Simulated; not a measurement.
# Charge state −1 of V_Br in ZrBrN (Pmmn)

Wanted: the geometry of V_Br at charge −1 in ZrBrN (Pmmn), and the states that it brings. We take a cell of 36 host atoms with 1 Br taken out.

Main program and level: unnamed code; plane-wave PAW DFT, PBEsol; relaxation and single points of a defect supercell at fixed charge in a uniform background.

## 1. The starting structure

The cell holds 35 atoms: 12 Zr, 11 Br and 12 N. Cell: a = 10.759 Å, b = 8.954 Å, c = 9.015 Å, α = 90.0°, β = 90.0°, γ = 66.4°. It derives from ZrBrN (space group Pmmn). Nearest the centre at fractional (0.500, 0.500, 0.673): Zr15 at 2.74 Å, Zr26 at 2.74 Å, N21 at 3.24 Å, Br6 at 3.59 Å, Br29 at 3.59 Å, N22 at 3.81 Å, N12 at 3.81 Å, N23 at 3.81 Å. The cell carries charge −1.

As a file:

```xyz
35
Lattice="10.7593 0.0000 0.0000 3.5864 8.2048 0.0000 0.0000 0.0000 9.0151" Properties=species:S:1:pos:R:3 pbc="T T T"
Zr    3.5864    6.1536    0.8746
Zr    3.5864    2.0512    0.8746
Zr    1.7932    4.1024    8.1405
Zr    1.7932    0.0000    8.1405
Br    0.0000    0.0000    6.0630
Br    3.5864    4.1024    6.0630
Br    1.7932    2.0512    2.9522
Br    5.3796    6.1536    2.9522
N     0.0000    0.0000    0.2830
N     3.5864    4.1024    0.2830
N     1.7932    2.0512    8.7321
N     5.3796    6.1536    8.7321
Zr    7.1729    6.1536    0.8746
Zr    7.1729    2.0512    0.8746
Zr    5.3796    4.1024    8.1405
Zr    5.3796    0.0000    8.1405
Br    3.5864    0.0000    6.0630
Br    5.3796    2.0512    2.9522
Br    8.9661    6.1536    2.9522
N     3.5864    0.0000    0.2830
N     7.1729    4.1024    0.2830
N     5.3796    2.0512    8.7321
N     8.9661    6.1536    8.7321
Zr   10.7593    6.1536    0.8746
Zr   10.7593    2.0512    0.8746
Zr    8.9661    4.1024    8.1405
Zr    8.9661    0.0000    8.1405
Br    7.1729    0.0000    6.0630
Br   10.7593    4.1024    6.0630
Br    8.9661    2.0512    2.9522
Br   12.5525    6.1536    2.9522
N     7.1729    0.0000    0.2830
N    10.7593    4.1024    0.2830
N     8.9661    2.0512    8.7321
N    12.5525    6.1536    8.7321
```

The host's dielectric constants go in as inputs: (6.82, 6.01, 3.89) for the electrons alone, (25.61, 16.29, 4.58) with the ions, computed on the host (DFPT, PBEsol).

The cell's shortest repeat is 9.0 Å.

## 2. Relaxing the atoms, PBEsol

Random displacements of about 0.05 Å break the site symmetry at the start, so that the relaxation can reach a distorted minimum if there is one. Forces are taken at one point at (¼, ¼, ¼). The cell holds 1 electron more than the neutral one, with a uniform background that keeps it neutral on the whole.

qm1.relax/input.yaml

```yaml
crystal:
  lattice:
    - [3.58642597, 0.0, 0.0]
    - [3.58642597, 8.20477365, 0.0]
    - [0.0, 0.0, 9.01511739]
  atoms:
    - { symbol: Zr, position: [0.25, 0.75, 0.09702] }
    - { symbol: Zr, position: [0.75, 0.25, 0.09702] }
    - { symbol: Zr, position: [0.0, 0.5, 0.90298] }
    - { symbol: Zr, position: [0.5, 0.0, 0.90298] }
    - { symbol: Br, position: [0.0, 0.0, 0.672533] }
    - { symbol: Br, position: [0.5, 0.5, 0.672533] }
    - { symbol: Br, position: [0.25, 0.25, 0.327467] }
    - { symbol: Br, position: [0.75, 0.75, 0.327467] }
    - { symbol: "N", position: [0.0, 0.0, 0.031397] }
    - { symbol: "N", position: [0.5, 0.5, 0.031397] }
    - { symbol: "N", position: [0.25, 0.25, 0.968603] }
    - { symbol: "N", position: [0.75, 0.75, 0.968603] }
  supercell: [3, 1, 1]
  defects: [{ vacancy: 17 }]
total_charge: -1
basis:
  ecutwfc: 420
  xc_grid: 2
hamiltonian:
  xc: pbesol
kpoints:
  mp_grid: { grid: [1, 1, 1], shift: [0.25, 0.25, 0.25] }
scf:
  occupations: { method: fixed }
  max_iter: 80
output:
  forces: true
  charged_corrections:
    epsilon: [6.82, 6.01, 3.89]
    static_epsilon: [25.61, 16.29, 4.58]
    defect_position: [0.5, 0.5, 0.672533]
relax:
  f_tol: 0.02
  max_steps: 60
  random_displacement: { amplitude: 0.05, seed: 1098 }
checkpoint:
  write: "../qm1.relax.run"
  compress: false
  write_wavefunctions: true
  write_every: 100000
```

Launch:

```bash
$ dft run input.yaml --threads 8 --pin off --max-ram 17899MiB --backend cpu --events-out ev --progress --plain --runs-dir out
```

Numbers of over 12 decimals in the logs are rounded to 6 here.

Log:

```text
[... repeated set-up lines and file paths are left out, and long positions are rounded to six places ...]
Engine: dft, aarch64-unknown-linux-gnu
Pseudopotentials: kind: paw
Pseudopotential: Zr, paw, valence charge 12, recommended cutoff 420 eV (normal), Zr.paw
Pseudopotential: Br, paw, valence charge 7, recommended cutoff 420 eV (normal), Br.paw
Pseudopotential: N, paw, valence charge 5, recommended cutoff 420 eV (normal), N.paw
Functional definition: PBEsol
  exchange = pbesol_x
  correlation = pbesol_c
Crystal: 35 atoms, lattice volume = 795.831 Å³
Basis set: ecut = 420 eV, 15533 PW (Γ), exchange–correlation on 144×120×128 points (8 copies of the dense FFT grid, shifted against one another)
Bands: 176, of which v1, the nominal top of the filled ones, is band 141 counted from 1 (140 counted from 0)
Symmetry: 1 space group operations
k-points: 1
Non-local potential: Zr, projectors of the file, l = 0: 3, l = 1: 2, l = 2: 2, l = 3: 2
Non-local potential: Br, projectors of the file, l = 0: 2, l = 1: 2, l = 2: 2
Non-local potential: N, projectors of the file, l = 0: 2, l = 1: 2, l = 2: 1
PAW form: soft (Blöchl's): semilocal exchange-correlation on the pseudo side does not see the compensation charge
PAW frozen core: Zr, regenerated for the run's functional, and the local potential with it (the file was generated under x = pbe(κ = 0.804, μ = 0.219515), c = pbe(β = 0.066725))
PAW frozen core: Br, regenerated for the run's functional, and the local potential with it (the file was generated under x = pbe(κ = 0.804, μ = 0.219515), c = pbe(β = 0.066725))
PAW frozen core: N, regenerated for the run's functional, and the local potential with it (the file was generated under x = pbe(κ = 0.804, μ = 0.219515), c = pbe(β = 0.066725))
PAW one-centre angular grid: Zr, 590 points (default); XC on 64 Gauss nodes
PAW one-centre angular grid: Br, 110 points (default); XC on 64 Gauss nodes
PAW one-centre angular grid: N, 110 points (default); XC on 64 Gauss nodes
Initial density: superposition of atomic densities (neutral atoms scaled as one to the charged cell's electrons: chi_scale 0, normalization atom), corrected by the library's trained network
Initial wavefunctions: pseudopotential atomic-orbital guess
Functional: x = pbesol(κ = 0.804, μ = 0.123457), c = pbesol(β = 0.046)
SCF iter   1: F=—  HF=-84236.895832 eV  |F-HF|=—  |Δ(HF+E_count)|=         —  Δρ=1.65e-2  dr2=6.96e0  ethr=1.77e-3  ⟨swp⟩=5.0  Hψ=638  notcnv=0  defer=31
preconditioner: auto → Resta (q_TF=auto, 2.295 Å⁻¹)  ε∞=5.1  [insulator: Δε(μ)=0.675 eV  Ē_g=8.871 eV  n_scr=158 (ndim 8)  ℏωp=18.0 eV  f_vac=0.132  ε∞_Penn≈5.1]
SCF iter   2: F=—  HF=-84235.771956 eV  |F-HF|=—  |Δ(HF+E_count)|=    1.12e0  Δρ=6.56e-3  dr2=7.56e-1  ethr=1.77e-3  ⟨swp⟩=2.0  Hψ=262  notcnv=0  defer=30
SCF iter   3: F=—  HF=-84235.682909 eV  |F-HF|=—  |Δ(HF+E_count)|=   8.90e-2  Δρ=4.96e-3  dr2=5.69e-1  ethr=2.68e-4  ⟨swp⟩=2.0  Hψ=260  notcnv=0  defer=33
SCF iter   4: F=—  HF=-84235.699500 eV  |F-HF|=—  |Δ(HF+E_count)|=   1.66e-2  Δρ=4.06e-3  dr2=7.38e-1  ethr=2.02e-4  ⟨swp⟩=3.0  Hψ=222  notcnv=0  defer=33
SCF iter   5: F=—  HF=-84235.650219 eV  |F-HF|=—  |Δ(HF+E_count)|=   4.93e-2  Δρ=1.69e-3  dr2=5.45e-2  ethr=2.02e-4  ⟨swp⟩=2.0  Hψ=153  notcnv=0  defer=33
SCF iter   6: F=—  HF=-84235.652237 eV  |F-HF|=—  |Δ(HF+E_count)|=   2.02e-3  Δρ=1.05e-3  dr2=4.93e-2  ethr=1.93e-5  ⟨swp⟩=2.0  Hψ=191  notcnv=0  defer=33
SCF iter   7: F=—  HF=-84235.652188 eV  |F-HF|=—  |Δ(HF+E_count)|=   4.85e-5  Δρ=6.08e-4  dr2=1.73e-2  ethr=1.75e-5  ⟨swp⟩=2.0  Hψ=152  notcnv=0  defer=32
SCF iter   8: F=—  HF=-84235.652275 eV  |F-HF|=—  |Δ(HF+E_count)|=   8.71e-5  Δρ=4.25e-4  dr2=7.18e-3  ethr=6.14e-6  ⟨swp⟩=2.0  Hψ=221  notcnv=0  defer=29
SCF iter   9: F=—  HF=-84235.653120 eV  |F-HF|=—  |Δ(HF+E_count)|=   8.45e-4  Δρ=4.32e-4  dr2=7.46e-3  ethr=2.55e-6  ⟨swp⟩=2.0  Hψ=151  notcnv=0  defer=26
SCF iter  10: F=—  HF=-84235.652967 eV  |F-HF|=—  |Δ(HF+E_count)|=   1.53e-4  Δρ=5.52e-5  dr2=4.47e-5  ethr=2.55e-6  ⟨swp⟩=2.0  Hψ=151  notcnv=0  defer=26
SCF iter  11: F=—  HF=-84235.653005 eV  |F-HF|=—  |Δ(HF+E_count)|=   3.77e-5  Δρ=2.69e-5  dr2=2.28e-5  ethr=1.58e-8  ⟨swp⟩=3.0  Hψ=233  notcnv=0  defer=26
SCF iter  12: F=-84235.653011 eV  HF=-84235.653014 eV  |F-HF|=3.08e-6  |Δ(HF+E_count)|=   8.66e-6  Δρ=1.64e-5  dr2=7.13e-6  ethr=3.55e-9  ⟨swp⟩=3.0  Hψ=606  notcnv=0
SCF 1 converged in 12 iterations: F = -84235.653011 eV  dr2 = 7.13e-6
  greatest PAW one-centre occupation: 0.996 electrons in one spin orbital (limit 2), on the Zr atom at site 14 (counted from 0), in its partial waves of l = 0
relax step   1: F+E_penalty+E_count = -84235.65301050 eV  Δ(F+E_penalty+E_count) = +0.000e0 eV  max|allowed force component| = 1.134e0 eV/Å  Δτ_max = 0.0000 Å  (12 SCF iters, dr2 threshold 1.00e-5 eV, accepted)
[... the SCF cycles and remarks between the steps are left out from here to the last step ...]
relax step   2: F+E_penalty+E_count = -84236.15309365 eV  Δ(F+E_penalty+E_count) = -5.001e-1 eV  max|allowed force component| = 1.042e0 eV/Å  Δτ_max = 0.1570 Å  (9 SCF iters, dr2 threshold 8.04e-5 eV, accepted)
relax step   3: F+E_penalty+E_count = -84236.40928891 eV  Δ(F+E_penalty+E_count) = -2.562e-1 eV  max|allowed force component| = 3.590e-1 eV/Å  Δτ_max = 0.1122 Å  (8 SCF iters, dr2 threshold 6.79e-5 eV, accepted)
relax step   4: F+E_penalty+E_count = -84236.42154391 eV  Δ(F+E_penalty+E_count) = -1.225e-2 eV  max|allowed force component| = 4.067e-1 eV/Å  Δτ_max = 0.0695 Å  (8 SCF iters, dr2 threshold 1.53e-5 eV, accepted)
relax step   5: F+E_penalty+E_count = -84236.45911762 eV  Δ(F+E_penalty+E_count) = -3.757e-2 eV  max|allowed force component| = 2.810e-1 eV/Å  Δτ_max = 0.0713 Å  (8 SCF iters, dr2 threshold 1.96e-5 eV, accepted)
relax step   6: F+E_penalty+E_count = -84236.47197926 eV  Δ(F+E_penalty+E_count) = -1.286e-2 eV  max|allowed force component| = 1.360e-1 eV/Å  Δτ_max = 0.0283 Å  (6 SCF iters, dr2 threshold 3.77e-5 eV, accepted)
relax step   7: F+E_penalty+E_count = -84236.47574455 eV  Δ(F+E_penalty+E_count) = -3.765e-3 eV  max|allowed force component| = 5.171e-2 eV/Å  Δτ_max = 0.0175 Å  (6 SCF iters, dr2 threshold 4.33e-6 eV, accepted)
relax step   8: F+E_penalty+E_count = -84236.47650720 eV  Δ(F+E_penalty+E_count) = -7.627e-4 eV  max|allowed force component| = 2.851e-2 eV/Å  Δτ_max = 0.0050 Å  (6 SCF iters, accepted)
SCF iter   1: F=—  HF=-84236.476590 eV  |F-HF|=—  |Δ(HF+E_count)|=         —  Δρ=3.85e-4  dr2=1.22e-3  ethr=4.72e-6  ⟨swp⟩=5.0  Hψ=335  notcnv=0  defer=33
SCF iter   2: F=—  HF=-84236.476310 eV  |F-HF|=—  |Δ(HF+E_count)|=   2.80e-4  Δρ=2.01e-4  dr2=2.92e-4  ethr=4.31e-7  ⟨swp⟩=2.0  Hψ=255  notcnv=0  defer=33
SCF iter   3: F=—  HF=-84236.476222 eV  |F-HF|=—  |Δ(HF+E_count)|=   8.79e-5  Δρ=5.64e-5  dr2=3.71e-5  ethr=1.03e-7  ⟨swp⟩=2.0  Hψ=229  notcnv=0  defer=29
SCF iter   4: F=—  HF=-84236.476821 eV  |F-HF|=—  |Δ(HF+E_count)|=   5.99e-4  Δρ=2.44e-5  dr2=6.80e-6  ethr=1.31e-8  ⟨swp⟩=2.0  Hψ=229  notcnv=0  defer=29
SCF iter   5: F=—  HF=-84236.476821 eV  |F-HF|=—  |Δ(HF+E_count)|=   7.05e-8  Δρ=8.75e-6  dr2=1.14e-6  ethr=2.41e-9  ⟨swp⟩=2.0  Hψ=229  notcnv=0  defer=29
SCF iter   6: F=—  HF=-84236.476822 eV  |F-HF|=—  |Δ(HF+E_count)|=   3.39e-7  Δρ=3.16e-6  dr2=2.27e-7  ethr=4.03e-10  ⟨swp⟩=2.0  Hψ=229  notcnv=0  defer=29
SCF iter   7: F=-84236.476822 eV  HF=-84236.476822 eV  |F-HF|=1.26e-8  |Δ(HF+E_count)|=   1.75e-7  Δρ=1.61e-6  dr2=7.62e-8  ethr=3.55e-11  ⟨swp⟩=5.0  Hψ=617  notcnv=0
SCF 9 converged in 7 iterations: F = -84236.476822 eV  dr2 = 7.62e-8
relax step   9: F+E_penalty+E_count = -84236.47682200 eV  Δ(F+E_penalty+E_count) = -3.148e-4 eV  max|allowed force component| = 1.109e-2 eV/Å  Δτ_max = 0.0110 Å  (7 SCF iters, accepted)
NSCF: frozen V_eff on 1 k-points
the band table was solved once a step of the walk had ended and its energy, with any forces and stress, was formed, with the checks that follow a solve (866 applications of the Hamiltonian). They found nothing against the state; [...]
SCF converged after 7 iterations
Free energy (F): -84236.476822 eV
Harris-Foulkes:  -84236.476822 eV  (|F-HF|=1.26e-8)
Internal energy: -84236.476822 eV  (E = F + TS)
E sigma→0 (E₀):  -84236.476822 eV
Fermi energy:    7.876355 eV
--- Per-component energies (eV) ---
  E_band       = -2357.026189
  E_kinetic    = 7088.094916
  E_local      = -30993.973099  (includes V_loc(G=0)·N_el)
  E_nonlocal   = 2282.270878
  E_hartree    = 12485.028080
  E_xc         = -5546.938527
  E_vxc        = -4377.428981  (∫ρ·V_xc dr)
  E_paw        = -60494.601634  (= ΣΔE_a)
  E_vpaw       = -1326.040350  (= ΣTr[D̂ρ^β])
  E_aug_tail   = 0.001389  (compensation charges beyond the density's cutoff)
  E_ewald      = -9059.699631
  E_core_change = 3.340805  (= ΣΔE_core)
  E_smearing   = -0.000000  (= −TS)
  E_closure    = -0.000000  (closes the sum)
  E_deformation_potential = -13.242481  (in the stress; not in F)
  Σ components = -84236.476822   (vs F -84236.476822, Δ=0.00e0)
--- Forces (eV/Å), atoms counted from 1 ---
  atom   1  Zr     0.00632431    -0.00319623     0.00028083
  atom   2  Zr     0.00294582     0.00008828     0.00028580
  atom   3  Zr    -0.00129832     0.00275923     0.00336887
  atom   4  Zr     0.00706649    -0.00470675    -0.00222804
  atom   5  Br    -0.00034044     0.00005595     0.00002658
  atom   6  Br    -0.00073154    -0.00155177    -0.00160262
  atom   7  Br    -0.00347343    -0.00071738    -0.00009664
  atom   8  Br    -0.00052844    -0.00163424    -0.00154947
  atom   9  N      0.00198338     0.00300809    -0.00237964
  atom  10  N     -0.01025149    -0.00589753    -0.00040719
  atom  11  N     -0.00918122    -0.00028666    -0.00338762
  atom  12  N      0.00263068    -0.00305415     0.00358225
  atom  13  Zr    -0.00212461     0.00205677    -0.00146038
  atom  14  Zr     0.00065616    -0.00292653    -0.00057913
  atom  15  Zr    -0.00719243     0.00444288     0.00589476
  atom  16  Zr    -0.00049104     0.00199493     0.00636122
  atom  17  Br     0.00017049    -0.00002960    -0.00182235
  atom  18  Br    -0.00285875     0.00075084     0.00266351
  atom  19  Br     0.00204591    -0.00026541     0.00322618
  atom  20  N      0.00337341     0.00141701     0.00010093
  atom  21  N     -0.00059127     0.00044721     0.00272869
  atom  22  N      0.01079255     0.00038290    -0.00686445
  atom  23  N     -0.00931309     0.00085878    -0.00623479
  atom  24  Zr    -0.00042329    -0.00095819     0.00087208
  atom  25  Zr    -0.00740954     0.00218473     0.00259339
  atom  26  Zr     0.00509172    -0.00392048     0.00455802
  atom  27  Zr    -0.00594011     0.00130843    -0.00387630
  atom  28  Br    -0.00102853    -0.00089984    -0.00102376
  atom  29  Br     0.00138868     0.00175616    -0.00263496
  atom  30  Br     0.00059324     0.00212120    -0.00117468
  atom  31  Br     0.00223420     0.00139420     0.00014285
  atom  32  N     -0.00434384    -0.00284039     0.00221718
  atom  33  N      0.01108825     0.00298677    -0.00246280
  atom  34  N     -0.00012142     0.00080327     0.00483564
  atom  35  N      0.00927303     0.00205826    -0.00363606
  max |Σ_I F_I| component: 3.18e-4 eV/Å
--- Charged-cell corrections in eV (Makov–Payne, q = -1.000 e, ε = [25.610, 16.290, 4.580]) ---
  F (periodic)     = -84236.476822  (uncorrected; the corrections below are reported, never added to it)
  E_corr1          = +0.141946  (monopole, q²α_M/2ε̄L, of the cell on which ε is isotropic)
  F Makov-Payne    = -84236.334876  (F + E_corr1; no measured alignment; for a localised charge, not one spread in a band: unchecked)
  no potential alignment in this run, which stands beside a crystal: run the host's input off dft write-host-input, and read the two finished runs by dft place-levels (neither reads a slab, a wire or a sheet, whose cell leaves a vacuum)
--- Band table (eV) ---
  k-point 0: bands = ["-42.2094", "-42.0939", "-42.0700", "-42.0504", [... 168 left out ...] "10.6301", "10.6639", "10.7554", "10.8110"]
--- Relaxed structure (9 steps of the walk, 9 accepted, 0 SCFs on fresh bases) ---
  F+E_penalty+E_count = -84236.47682200 eV   max|allowed force component| = 1.109e-2 eV/Å
  atoms:
    - { symbol: Zr, position: [0.082013, 0.753670, 0.096036] }
    - { symbol: Zr, position: [0.251040, 0.242978, 0.095158] }
    - { symbol: Zr, position: [0.000320, 0.500400, 0.913324] }
    - { symbol: Zr, position: [0.165791, -0.001067, 0.905977] }
    - { symbol: Br, position: [0.000689, 0.000251, 0.672501] }
    - { symbol: Br, position: [0.174289, 0.496717, 0.674136] }
    - { symbol: Br, position: [0.085909, 0.242741, 0.329376] }
    - { symbol: Br, position: [0.256378, 0.742612, 0.322796] }
    - { symbol: N, position: [0.000397, 0.000347, 0.035804] }
    - { symbol: N, position: [0.165018, 0.498700, 0.041693] }
    - { symbol: N, position: [0.083390, 0.249373, 0.967048] }
    - { symbol: N, position: [0.246424, 0.749194, 0.963725] }
    - { symbol: Zr, position: [0.418001, 0.746482, 0.084733] }
    - { symbol: Zr, position: [0.582798, 0.254225, 0.084727] }
    - { symbol: Zr, position: [0.321223, 0.498421, 0.912579] }
    - { symbol: Zr, position: [0.500123, 0.000477, 0.905102] }
    - { symbol: Br, position: [0.338756, -0.014766, 0.672443] }
    - { symbol: Br, position: [0.419175, 0.252766, 0.322227] }
    - { symbol: Br, position: [0.580970, 0.747803, 0.322252] }
    - { symbol: N, position: [0.333828, -0.004242, 0.030920] }
    - { symbol: N, position: [0.500516, 0.500315, 0.007263] }
    - { symbol: N, position: [0.413305, 0.248782, 0.966337] }
    - { symbol: N, position: [0.586896, 0.752132, 0.965953] }
    - { symbol: Zr, position: [0.749458, 0.757913, 0.095011] }
    - { symbol: Zr, position: [0.918693, 0.246948, 0.095778] }
    - { symbol: Zr, position: [0.679481, 0.502178, 0.912170] }
    - { symbol: Zr, position: [0.834596, 0.001683, 0.905878] }
    - { symbol: Br, position: [0.662217, 0.016498, 0.672483] }
    - { symbol: Br, position: [0.827599, 0.504422, 0.674135] }
    - { symbol: Br, position: [0.744228, 0.256488, 0.322632] }
    - { symbol: Br, position: [0.914118, 0.757760, 0.329406] }
    - { symbol: N, position: [0.666631, 0.005102, 0.030544] }
    - { symbol: N, position: [0.835363, 0.502328, 0.041643] }
    - { symbol: N, position: [0.754299, 0.251551, 0.963495] }
    - { symbol: N, position: [0.917045, 0.751439, 0.967497] }
```

It took 34 s on 8 threads of Arm Neoverse V1, shared host; peak memory 1.2 GiB.

Relaxation path:

| step | energy less that of the first step (eV) | largest force component (eV/Å) |
| --- | --- | --- |
| 1 | 0.0000 | 1.1342 |
| 2 | -0.5001 | 1.0421 |
| 3 | -0.7563 | 0.3590 |
| 4 | -0.7685 | 0.4067 |
| 5 | -0.8061 | 0.2810 |
| 6 | -0.8190 | 0.1360 |
| 7 | -0.8227 | 0.0517 |
| 8 | -0.8235 | 0.0285 |
| 9 | -0.8238 | 0.0111 |

The atoms that moved most (Å, from the sites as typed, ahead of the random displacement, the mean shift of all atoms taken out):

| atom | dx | dy | dz | length |
| --- | --- | --- | --- | --- |
| N21 | 0.002 | 0.000 | -0.211 | 0.211 |
| Zr15 | -0.141 | -0.016 | 0.093 | 0.169 |
| Zr26 | 0.141 | 0.015 | 0.089 | 0.168 |
| Br28 | 0.007 | 0.132 | 0.006 | 0.133 |
| Br17 | 0.001 | -0.124 | 0.006 | 0.124 |
| Zr14 | 0.005 | 0.032 | -0.104 | 0.109 |
| Zr13 | -0.003 | -0.032 | -0.104 | 0.109 |
| N10 | -0.027 | -0.014 | 0.099 | 0.104 |

Final coordinates:

```xyz
35
Lattice="10.7593 0.0000 0.0000 3.5864 8.2048 0.0000 0.0000 0.0000 9.0151" Properties=species:S:1:pos:R:3 pbc="T T T"
Zr    3.5854    6.1837    0.8658
Zr    3.5724    1.9936    0.8579
Zr    1.7981    4.1057    8.2337
Zr    1.7800   -0.0088    8.1675
Br    0.0083    0.0021    6.0627
Br    3.6567    4.0754    6.0774
Br    1.7949    1.9916    2.9694
Br    5.4218    6.0930    2.9100
N     0.0055    0.0028    0.3228
N     3.5640    4.0917    0.3759
N     1.7916    2.0460    8.7181
N     5.3383    6.1470    8.6881
Zr    7.1746    6.1247    0.7639
Zr    7.1822    2.0859    0.7638
Zr    5.2437    4.0894    8.2270
Zr    5.3827    0.0039    8.1596
Br    3.5918   -0.1212    6.0622
Br    5.4165    2.0739    2.9049
Br    8.9328    6.1356    2.9051
N     3.5765   -0.0348    0.2787
N     7.1795    4.1050    0.0655
N     5.3391    2.0412    8.7116
N     9.0120    6.1711    8.7082
Zr   10.7818    6.2185    0.8565
Zr   10.7701    2.0262    0.8635
Zr    9.1118    4.1203    8.2233
Zr    8.9857    0.0138    8.1666
Br    7.1841    0.1354    6.0625
Br   10.7134    4.1387    6.0774
Br    8.9272    2.1044    2.9086
Br   12.5529    6.2172    2.9696
N     7.1908    0.0419    0.2754
N    10.7895    4.1215    0.3754
N     9.0179    2.0639    8.6860
N    12.5617    6.1654    8.7221
```

The largest force component ends at 0.0111 eV/Å, within the tolerance of 0.02 eV/Å. The energy fell by 0.82 eV, counted from the randomly displaced start.

The atoms nearest to the centre after the run:

| atom | distance (Å) |
| --- | --- |
| Zr15 | 2.899 |
| Zr26 | 2.903 |
| N21 | 3.018 |
| Br6 | 3.516 |
| Br29 | 3.541 |
| N12 | 3.800 |
| N34 | 3.800 |
| N22 | 3.824 |
| N23 | 3.829 |

(Part 1 of 2 ends here.)

[Logs are printed without paths, hosts, clocks, repeated set-up lines and the standing remarks that a program may print on its own settings, such as how far it seeks lower states.]

[Hosts, paths, dates, database ids (printed as entryN), source tags and the programs' standing remarks are cut or masked in the printed files.]

[A defect's name tells the site on which it was built; relaxed atoms can leave that site.]

[For some hosts the program warned that the k-mesh of the response run may be too coarse for force constants and the static dielectric constant; such warnings are not shown here.]
